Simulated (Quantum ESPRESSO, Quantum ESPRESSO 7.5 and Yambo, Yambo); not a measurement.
**SrTiO3 (Tausonite): one start, several treatments of the self-energy**

Wanted: the gap of SrTiO3 (Tausonite) under several approximations, with cost.

Main program and level: Quantum ESPRESSO 7.5 and Yambo 5.3.0; PBE and many-body steps on it, plane waves.

**The experiments to reproduce.**

- Gap 3.77 eV: direct gap (M0 critical point); spectroscopic ellipsometry, second-derivative fit; 300 K; bulk crystal (commercial single crystal) (“Optical probe of ferroelectric order in bulk and thin film perovskite titanates”, 2013, arxiv:1309.1245).

### 1. Starting point

Symmetry: Pm-3m, No. 221, cubic system. The conventional cell has a = 3.905 Å, b = 3.905 Å, c = 3.905 Å, α = 90.00°, β = 90.00°, γ = 90.00°. Nearest to Sr lie 12 O at 2.76 Å. Nearest to Ti lie 6 O at 1.95 Å. Nearest to O lie 2 Ti at 1.95 Å and 4 Sr at 2.76 Å. Farther neighbours and most contacts between anions are not listed.

Structure file:

```cif
data_structure
_symmetry_space_group_name_H-M 'P 1'
_symmetry_Int_Tables_number 1
_cell_length_a 3.9053
_cell_length_b 3.9053
_cell_length_c 3.9053
_cell_angle_alpha 90.000
_cell_angle_beta 90.000
_cell_angle_gamma 90.000
_cell_volume 59.56
loop_
_atom_site_label
_atom_site_type_symbol
_atom_site_fract_x
_atom_site_fract_y
_atom_site_fract_z
_atom_site_occupancy
Sr1 Sr 0.50000 0.50000 0.50000 1
Ti2 Ti 0.00000 0.00000 0.00000 1
O3 O 0.50000 0.00000 0.00000 1
O4 O 0.00000 0.50000 0.00000 1
O5 O 0.00000 0.00000 0.50000 1
```

The cell and positions come from the Crystallography Open Database and are kept as given unless a step says otherwise.

### 2. Empty states on the mesh, 4×4×4 mesh, 402 bands

This step: Quantum ESPRESSO 7.5; DFT, PBE, plane waves, norm-conserving pseudopotentials.

The sums over transitions need many empty states on a uniform mesh; this step solves for them.

The input, pw.in:

```
&control
  calculation = 'nscf'
  prefix = 'x'
  outdir = 'o'
  pseudo_dir = 'pseudo'
/
&system
  ibrav = 0
  nat = 5
  ntyp = 3
  ecutwfc = 76.0
  nbnd = 402
  force_symmorphic = .true.
/
&electrons
  conv_thr = 1e-9
  electron_maxstep = 80
  diago_full_acc = .true.
  diago_thr_init = 5e-6
/
ATOMIC_SPECIES
  Sr 87.62 Sr.upf
  Ti 47.867 Ti.upf
  O 15.999 O.upf
CELL_PARAMETERS angstrom
  3.9052800000 0.0000000000 0.0000000000
  0.0000000000 3.9052800000 0.0000000000
  0.0000000000 0.0000000000 3.9052800000
ATOMIC_POSITIONS crystal
  Sr 0.5000000000 0.5000000000 0.5000000000
  Ti 0.0000000000 0.0000000000 0.0000000000
  O 0.5000000000 0.0000000000 0.0000000000
  O 0.0000000000 0.5000000000 0.0000000000
  O 0.0000000000 0.0000000000 0.5000000000
K_POINTS automatic
  4 4 4 0 0 0
```

Started as:

```sh
$ OMP_NUM_THREADS=1 mpirun -n 4 pw.x -nk 4 -in pw.in > pw.out
```

Output:

```text
Program PWSCF v.7.5 starts

     This program is part of the open-source Quantum ESPRESSO suite
     for quantum simulation of materials; please cite
         "P. Giannozzi et al., J. Phys.:Condens. Matter 21 395502 (2009);
         "P. Giannozzi et al., J. Phys.:Condens. Matter 29 465901 (2017);
         "P. Giannozzi et al., J. Chem. Phys. 152 154105 (2020);
     in publications or presentations arising from this work. More details at

     Atomic positions and unit cell read from directory:
     o/x.save/

     Message from routine setup:
[...]
k = 0.0000 0.0000-0.5000 (  4484 PWs)   bands (ev):

[...]
54.5449  54.7979  54.8855  54.8855  55.5068  56.1918  56.1918  57.6651
     [... 39 further rows ...]
   193.5606 193.6019 193.6047 193.6669 193.6669 194.1554 194.5894 194.6985
   194.8577 194.8577

          k = 0.0000 0.2500 0.2500 (  4514 PWs)   bands (ev):

     [... further k-points ...]

     highest occupied, lowest unoccupied level (ev):    10.0469   11.9546

     XML data file, pseudopotentials, collected wavefunctions

=------------------------------------------------------------------------------=
   JOB DONE.
=------------------------------------------------------------------------------=
```

Wall time 71 s (4 MPI ranks of Intel Xeon 6975P-C (Granite Rapids), shared host); peak memory 0.93 GiB.

Numbers from this step:

| Property | Result |
| --- | --- |
| gap | 1.908 eV |
| k of the valence top | -0.5, -0.5, -0.5 |
| k of the conduction bottom | 0, 0, 0 |
| least direct gap | 2.263 eV |
| k points computed | 10 |
| lowest point of the top converged band, above the valence top | 184.8108 eV |

On this mesh the gap is 1.908 eV.

The density comes from a self-consistent run that is not shown.

### 3. Conversion and set-up

This step: Yambo 5.3.0; conversion and set-up on PBE, plane waves, norm-conserving pseudopotentials.

The states are converted to the many-body program's format and the q mesh is built.

Started as:

```sh
$ (cd o/x.save; p2y > p2y.log; mv SAVE ../..); yambo > setup.log
```

Output:

```text
 Yambo, version 5.3.0

 [02] CORE Variables Setup
 =========================

  [02.01] Unit cells
  ==================

  Cell kind             :  CUB
  Atoms in the cell     :  Sr  Ti  O
  number of Sr atoms    :  1
  number of Ti atoms    :  1
  number of O  atoms    :  3

  List of atomic masses
  Mass of Sr    :  87.62000
  Mass of Ti    :  47.86700
  Mass of O     :  15.99900

  List of atomic coordinates    : [cc]
  Sr1       :  3.689955  3.689955  3.689955  order 1
  Ti1       :  0.000000  0.000000  0.000000  order 2
  O1       :  3.689955  0.000000  0.000000  order 3
[...]
IBZ Q-points                                      :  10
 BZ  Q-points                                      :   64

 K/Q-points units:
 rlu = crystal or reduced units; cc = cartesian coordinates; iku = interal k-units

 Q [ 1]         [rlu]:  0.000000  0.000000  0.000000
 Q [ 2]         [rlu]:  0.000000  0.000000  0.250000
 Q [ 3]         [rlu]:  0.000000  0.000000 -0.500000
[...]
Q [ 8]         [rlu]:  0.250000  0.250000 -0.500000
 Q [ 9]         [rlu]:  0.250000 -0.500000 -0.500000
 Q [10]         [rlu]: -0.500000 -0.500000 -0.500000

  [03.01] X indexes
  =================

   [03.01.01] Sigma indexes
   ========================

 [06] Game Over & Game summary
```

### 4. G0W0, Godby-Needs plasmon pole

G0W0 replaces the xc potential by the self-energy, built once from these orbitals. Only a window of levels is corrected, while the sums run over the empty bands that the input names.

This step: G0W0 on PBE, plane waves, norm-conserving pseudopotentials.

The input, gw2.in:

```
HF_and_locXC
gw0
dyson
ppa
em1d
rim_cut
RandQpts= 1000000
RandGvec= 1 RL
EXXRLvcs= 76 Ry
VXCRLvcs= 304 Ry
Chimod= "HARTREE"
% BndsRnXp
 1 | 176 |
%
NGsBlkXp= 13 Ry
% LongDrXp
 1 | 1 | 1 |
%
% GbndRnge
 1 | 176 |
%
DysSolver= "n"
ExtendOut
PPAPntXp= 27.21138 eV
% QPkrange
 10 | 10 | 19 | 22 |
 1 | 1 | 19 | 22 |
%
```

Started as:

```sh
$ OMP_NUM_THREADS=1 mpirun -n 4 yambo -F gw2.in -J gw2 -C gw2 > gw2.log
```

Output:

```text
 Yambo, version 5.3.0

 [02] CORE Variables Setup
 =========================

  [... cell, symmetries and grids as in the set-up ...]

  [02.05] Energies & Occupations
  ==============================

  [X] === General ===
  [X] Electronic Temperature                        :  0.000000  0.000000 [eV K]
  [X] Bosonic    Temperature                        :  0.000000  0.000000 [eV K]
  [X] Finite Temperature mode                       : no
  [X] El. density                                   :  0.67159E+24 [cm-3]
  [X] Fermi Level                                   :  10.04689 [eV]

  [X] === Gaps and Widths ===
  [X] Conduction Band Min                           :  1.907663 [eV]
  [X] Valence Band Max                              :  0.000000 [eV]
  [X] Filled Bands                                  :  20
  [X] Empty Bands                                   :    21   402
  [X] Direct Gap                                    :  2.262791 [eV]
  [X] Direct Gap localized at k                     :  1
  [X] Indirect Gap                                  :  1.907663 [eV]
  [X] Indirect Gap between kpts                     :  10   1
  [X] Last valence band width                       :  0.731989 [eV]
  [X] 1st conduction band width                     :  2.609048 [eV]

 [03] Transferred momenta grid and indexing
 ==========================================

 IBZ Q-points                                      :  10
 BZ  Q-points                                      :   64

 K/Q-points units:
 rlu = crystal or reduced units; cc = cartesian coordinates; iku = interal k-units

 Q [ 1]         [rlu]:  0.000000  0.000000  0.000000
 Q [ 2]         [rlu]:  0.000000  0.000000  0.250000
 Q [ 3]         [rlu]:  0.000000  0.000000 -0.500000
 Q [ 4]         [rlu]:  0.000000  0.250000  0.250000
 Q [ 5]         [rlu]:  0.000000  0.250000 -0.500000
 Q [ 6]         [rlu]:  0.000000 -0.500000 -0.500000
 Q [ 7]         [rlu]:  0.250000  0.250000  0.250000
 Q [ 8]         [rlu]:  0.250000  0.250000 -0.500000
 Q [ 9]         [rlu]:  0.250000 -0.500000 -0.500000
 Q [10]         [rlu]: -0.500000 -0.500000 -0.500000

 [04] Coloumb potential Random Integration (RIM)
 ===============================================

  [04.01] RIM initialization
  ==========================

  * Diagonal components only detected *

  8 x (sBL volume)        :  0.077143 [a.u.]
  sBZ random points       :  1000000
  Points outside the sBZ  :   7992674
  RL volume               :  0.617144 [a.u.]
  Integrated volume       :  0.617710 [a.u.]

  [04.02] RIM integrals
  =====================

  Gamma point sphere radius             :  0.077218 [a.u.]
  Points outside the sphere             :   799758
  [Int_sBZ(q=0) 1/q^2]*(Vol_sBZ)^(-1/3) =:  7.677921
                                 should be <:  7.795600

  Summary of Coulomb integrals for non-metallic bands |Q|[au] RIM/Bare

  Q [1] 0.100000E-4 0.984904 * Q [2] 0.212848 1.050352
  Q [4] 0.301012 1.048056 * Q [7] 0.368663 1.034451
  Q [3] 0.425695 1.019613 * Q [5] 0.475942 1.017752
  Q [8] 0.521368 1.015471 * Q [6] 0.602024 1.012155
  Q [9] 0.638543 1.010963 * Q [10] 0.737326 1.008585

 [WARNING] [Xp] User bands 1-176 break level degeneracy

 [05] Dipoles
 ============

  [05.01] Setup: observables and procedures
  =========================================

  [WARNING] [x,Vnl] slows the Dipoles computation. To neglect it rename the ns.kb_pp file

 [06] Dynamic Dielectric Matrix (PPA)
 ====================================

 [WR./gw2//ndb.pp]---------------------------------------------------------------
  Brillouin Zone Q/K grids (IBZ/BZ)                :   10   64   10   64
  RL vectors                                       :   5743 [WF]
  Coulomb cutoff potential                         : none
  Electronic Temperature                           :  0.000000 [K]
  Bosonic    Temperature                           :  0.000000 [K]
  PPA    diel. fun.  energies                      : Perdew, Burke & Ernzerhof(X)+Perdew, Burke & Ernzerhof(C)
[...]
Global Gauge                                     : length
  X matrix size                                    :   341
  X band range                                     :    1  176
  X e/h energy range                               : -1.000000 -1.000000 [eV]
  X Time ordering                                  : R
  X Hxc Kernel                                     : HARTREE
  X Drude frequency                                :  0.000000  0.000000
  X poles                                          :  100.0000 [o/o]
  RL vectors in the sum                            :   5743
  [r,Vnl] included                                 : yes
  Field direction                                  :  0.577350E-5  0.577350E-5  0.577350E-5
  BZ energy Double Grid                            : no
  BZ energy DbGd points                            : 0
  BZ Q point size factor                           : -1.000000
  X Optical Averaged directions                    : none

 [07] Local Exchange-Correlation + Non-Local Fock
 ================================================

 [VXC] Plane waves :   36041
 [EXS] Plane waves :   4553

 QP @ state[ 1 ] K range:  1  1
 QP @ state[ 1 ] b range:  19  22
 QP @ state[ 2 ] K range:  10  10
 QP @ state[ 2 ] b range:  19  22

 [xc] Functional : Perdew, Burke & Ernzerhof(X)+Perdew, Burke & Ernzerhof(C)
 [xc] LIBXC used to calculate xc functional
  PP Number of Atomic Species                      :  3
  NLCC RL compoments                               :   36041
  PP Number of Atomic Species                      :  3
  NLCC RL compoments                               :   36041

 [xc] E_xc :  -22.32465 [Ha]
      E_xc :  -44.64929 [Ry]

  Local XC kind (lXC) : Perdew, Burke & Ernzerhof(X)+Perdew, Burke & Ernzerhof(C)
  Non-Local XC kind (nlXC) : Hartree-Fock

  Corrections @ K [1] :  [eV]
 <19|nlXC|19> = -25.25794 -0.98148E-17 <19|lXC|19> = -20.54184  0.000000
 <20|nlXC|20> = -25.25795 -0.42540E-17 <20|lXC|20> = -20.54184  0.000000
 <21|nlXC|21> = -11.48491 -0.14837E-17 <21|lXC|21> = -18.88296  0.000000
 <22|nlXC|22> = -11.48491 -0.20954E-18 <22|lXC|22> = -18.88296  0.75527E-15

  Corrections @ K [10] :  [eV]
 <19|nlXC|19> = -25.09238 -0.10312E-16 <19|lXC|19> = -20.19479  0.000000
 <20|nlXC|20> = -25.09237  0.11991E-16 <20|lXC|20> = -20.19479  0.000000
 <21|nlXC|21> = -12.96587  0.21775E-18 <21|lXC|21> = -21.98334  0.000000
 <22|nlXC|22> = -12.96587 -0.14850E-18 <22|lXC|22> = -21.98334  0.37763E-15

  [07.01] Hartree-Fock occupations report
  =======================================

  [Hartree-Fock] === General ===
  [Hartree-Fock] Electronic Temperature             :  0.000000  0.000000 [eV K]
  [Hartree-Fock] Bosonic    Temperature             :  0.000000  0.000000 [eV K]
  [Hartree-Fock] Finite Temperature mode            : no
  [Hartree-Fock] El. density                        :  0.67159E+24 [cm-3]
  [Hartree-Fock] Fermi Level                        :  10.04689 [eV]

  [Hartree-Fock] === Gaps and Widths ===
  [Hartree-Fock] Conduction Band Min                :  1.989030 [eV]
  [Hartree-Fock] Valence Band Max                   : -0.043408 [eV]
  [Hartree-Fock] Filled Bands                       :  20
  [Hartree-Fock] Empty Bands                        :    21   402
  [Hartree-Fock] Direct Gap                         :  2.584165 [eV]
  [Hartree-Fock] Direct Gap localized at k          :  2
  [Hartree-Fock] Indirect Gap                       :  2.032438 [eV]
  [Hartree-Fock] Indirect Gap between kpts          :   9   2
  [Hartree-Fock] Last valence band width            :  5.027834 [eV]
  [Hartree-Fock] 1st conduction band width          :  11.54515 [eV]

 [08] Dyson equation: Newton solver
 ==================================

  [08.01] G0W0 (W PPA)
  ====================

  [  GW  ] Bands range     :    1  176
  [GW/PPA] G damping       :  0.100000 [eV]

  QP @ state[ 1 ] K range:  1  1
  QP @ state[ 1 ] b range:  19  22
  QP @ state[ 2 ] K range:  10  10
  QP @ state[ 2 ] b range:  19  22

   Sc/G bands                                       :    1  176
   Sc/G damping                                     :  0.100000 ev
   Sc bands terminator                              : no
   Sx RL components                                 :   4553

   QP @ state[ 1 ] K range                          :  1  1
   QP @ state[ 1 ] b range                          :  19  22
   QP @ state[ 2 ] K range                          :  10  10
   QP @ state[ 2 ] b range                          :  19  22
   GF energies kind                                 : Perdew, Burke & Ernzerhof(X)+Perdew, Burke & Ernzerhof(C)
   GF WF`s kind                                     : Perdew, Burke & Ernzerhof(X)+Perdew, Burke & Ernzerhof(C)
   Xs energies kind                                 : Perdew, Burke & Ernzerhof(X)+Perdew, Burke & Ernzerhof(C)
   Xs WF`s kind                                     : Perdew, Burke & Ernzerhof(X)+Perdew, Burke & Ernzerhof(C)

 [11] Game Over & Game summary
```

This step gave:

* G0W0 gap on the points computed: 3.475 eV
* starting gap on the mesh: 1.908 eV
* k of the valence top: -0.5, -0.5, -0.5
* k of the conduction bottom: 0, 0, 0
* least direct G0W0 gap on the computed points: 3.844 eV
* Z at the valence top: 0.7644
* Z at the conduction bottom: 0.7775

The gap on the mesh goes from 1.91 eV to 3.47 eV, a correction of +1.57 eV.

[end of part 1 of 2]

[Paths, hosts, dates, memory and timing lines, banners, echoed tables and standing remarks are left out of the program output.]

[Logs are printed without paths, hosts, clocks, repeated set-up lines and the standing remarks that a program may print on its own settings, such as how far it seeks lower states.]

[Runs of the session that timed out or met a known fault of the program may be left out.]

[Hosts, paths, dates, database ids (printed as entryN), source tags and the programs' standing remarks are cut or masked in the printed files.]
